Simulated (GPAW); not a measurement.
Computed Se K edges (GPAW, LDA, excited-electron core hole (neutral cell), supercells with 6.1 to 7.1 Å between holes, Gaussian full width 2.33 eV up to 4 eV, rising linearly to 3.5 eV at 25 eV, without spin-orbit coupling) of these absorbers are given in random order:
A. HgSe (F-43m): 4 Hg at 2.63 Å (tetrahedral, site symmetry -43m)
B. HgSe (Fm-3m): 6 Hg at 2.90 Å (octahedral, site symmetry m-3m)

Energy from each zero; mean of 1 over the first 20 eV.

| E (eV) | spectrum 1 | spectrum 2 |
| --- | --- | --- |
| -2.00 | 0.05 | 0.01 |
| -1.25 | 0.21 | 0.05 |
| -0.50 | 0.58 | 0.20 |
| 0.25 | 1.07 | 0.54 |
| 1.00 | 1.39 | 0.99 |
| 1.75 | 1.33 | 1.24 |
| 2.50 | 1.14 | 1.13 |
| 3.25 | 1.15 | 0.88 |
| 4.00 | 1.33 | 0.84 |
| 4.75 | 1.53 | 1.14 |
| 5.50 | 1.57 | 1.64 |
| 6.25 | 1.38 | 2.07 |
| 7.00 | 1.07 | 2.06 |
| 7.75 | 0.82 | 1.62 |
| 8.50 | 0.66 | 1.12 |
| 9.25 | 0.55 | 0.78 |
| 10.00 | 0.52 | 0.58 |
| 10.75 | 0.60 | 0.44 |
| 11.50 | 0.78 | 0.38 |
| 12.25 | 1.00 | 0.40 |
| 13.00 | 1.18 | 0.51 |
| 13.75 | 1.22 | 0.66 |
| 14.50 | 1.10 | 0.80 |
| 15.25 | 0.93 | 0.90 |
| 16.00 | 0.82 | 0.98 |
| 16.75 | 0.78 | 1.04 |
| 17.50 | 0.76 | 1.06 |
| 18.25 | 0.73 | 1.04 |
| 19.00 | 0.72 | 1.01 |
| 19.75 | 0.78 | 0.99 |
| 20.50 | 0.91 | 0.99 |
| 21.25 | 1.05 | 1.00 |
| 22.00 | 1.11 | 1.05 |
| 22.75 | 1.08 | 1.15 |
| 23.50 | 1.02 | 1.29 |
| 24.25 | 0.97 | 1.46 |
| 25.00 | 0.97 | 1.60 |
| 25.75 | 0.99 | 1.62 |
| 26.50 | 1.03 | 1.52 |
| 27.25 | 1.09 | 1.35 |
| 28.00 | 1.18 | 1.18 |
| 28.75 | 1.25 | 1.03 |
| 29.50 | 1.23 | 0.92 |
| 30.25 | 1.14 | 0.88 |
| 31.00 | 1.02 | 0.90 |
| 31.75 | 0.94 | 0.98 |

Question: Which spectrum belongs to which crystal?

Spectrum 1 is A (maxima 1.2 eV (1.41) and 5.2 eV (1.58) above its zero). Spectrum 2 is B (maxima 1.8 eV (1.25), 6.6 eV (2.13) and 25.6 eV (1.63) above its zero). After the best relative shift (up to 4 eV allowed) the shapes differ by 27 % r.m.s. (of the curve's own r.m.s. level). Between 0 and 30 eV on the axis shown, they part most near 7.0 eV, where HgSe (Fm-3m) is higher by 1.0.

The script folds with a Gaussian, whereas the core hole's own line is a Lorentzian, so the onset is too steep and the first peak too high. Lifetime broadening is put in by hand, and intensities beyond about 20 eV depend on it. Meshes are coarse enough for small ripples in HgSe (F-43m) and HgSe (Fm-3m). Some cells keep the holes under 6.5 Å apart, so shapes are probably not fully converged. The structures are entries of the Crystallography Open Database and the Materials Project (computed), used as given.

Measured cost of this study's runs, whether or not they are used above (GPAW, LDA, HgSe, cutoff 430 eV), on shared hosts:

| run | atoms | k-mesh | spectrum's k-mesh | empty bands | core hole | hardware | runs | wall time |
| --- | --- | --- | --- | --- | --- | --- | --- | --- |
| SCF | 2 | 7×7×7 | – | – | – | 4 MPI ranks of Arm Neoverse V2 | 1 | 3.9 s |
| SCF | 12 | 3×3×3 | – | – | – | 4 MPI ranks of Arm Neoverse V2 | 1 | 42 s |
| core-level spectrum | 12 | 3×3×3 | 3×3×3 | 177 | XCH | 4 MPI ranks of Arm Neoverse V2 | 1 | 3 min |
| SCF | 2 | 7×7×7 | – | – | – | 2 MPI ranks of Arm Neoverse V2 | 1 | 6.2 s |
| SCF | 8 | 3×3×3 | – | – | – | 2 MPI ranks of Arm Neoverse V2 | 4 | 21 to 24 s each |
| core-level spectrum | 8 | 3×3×3 | 3×3×3 | 136 | XCH | 2 MPI ranks of Arm Neoverse V2 | 1 | 76 s |

[Hosts, paths, dates, database ids (printed as entryN), source tags and the programs' standing remarks are cut or masked in the printed files.]
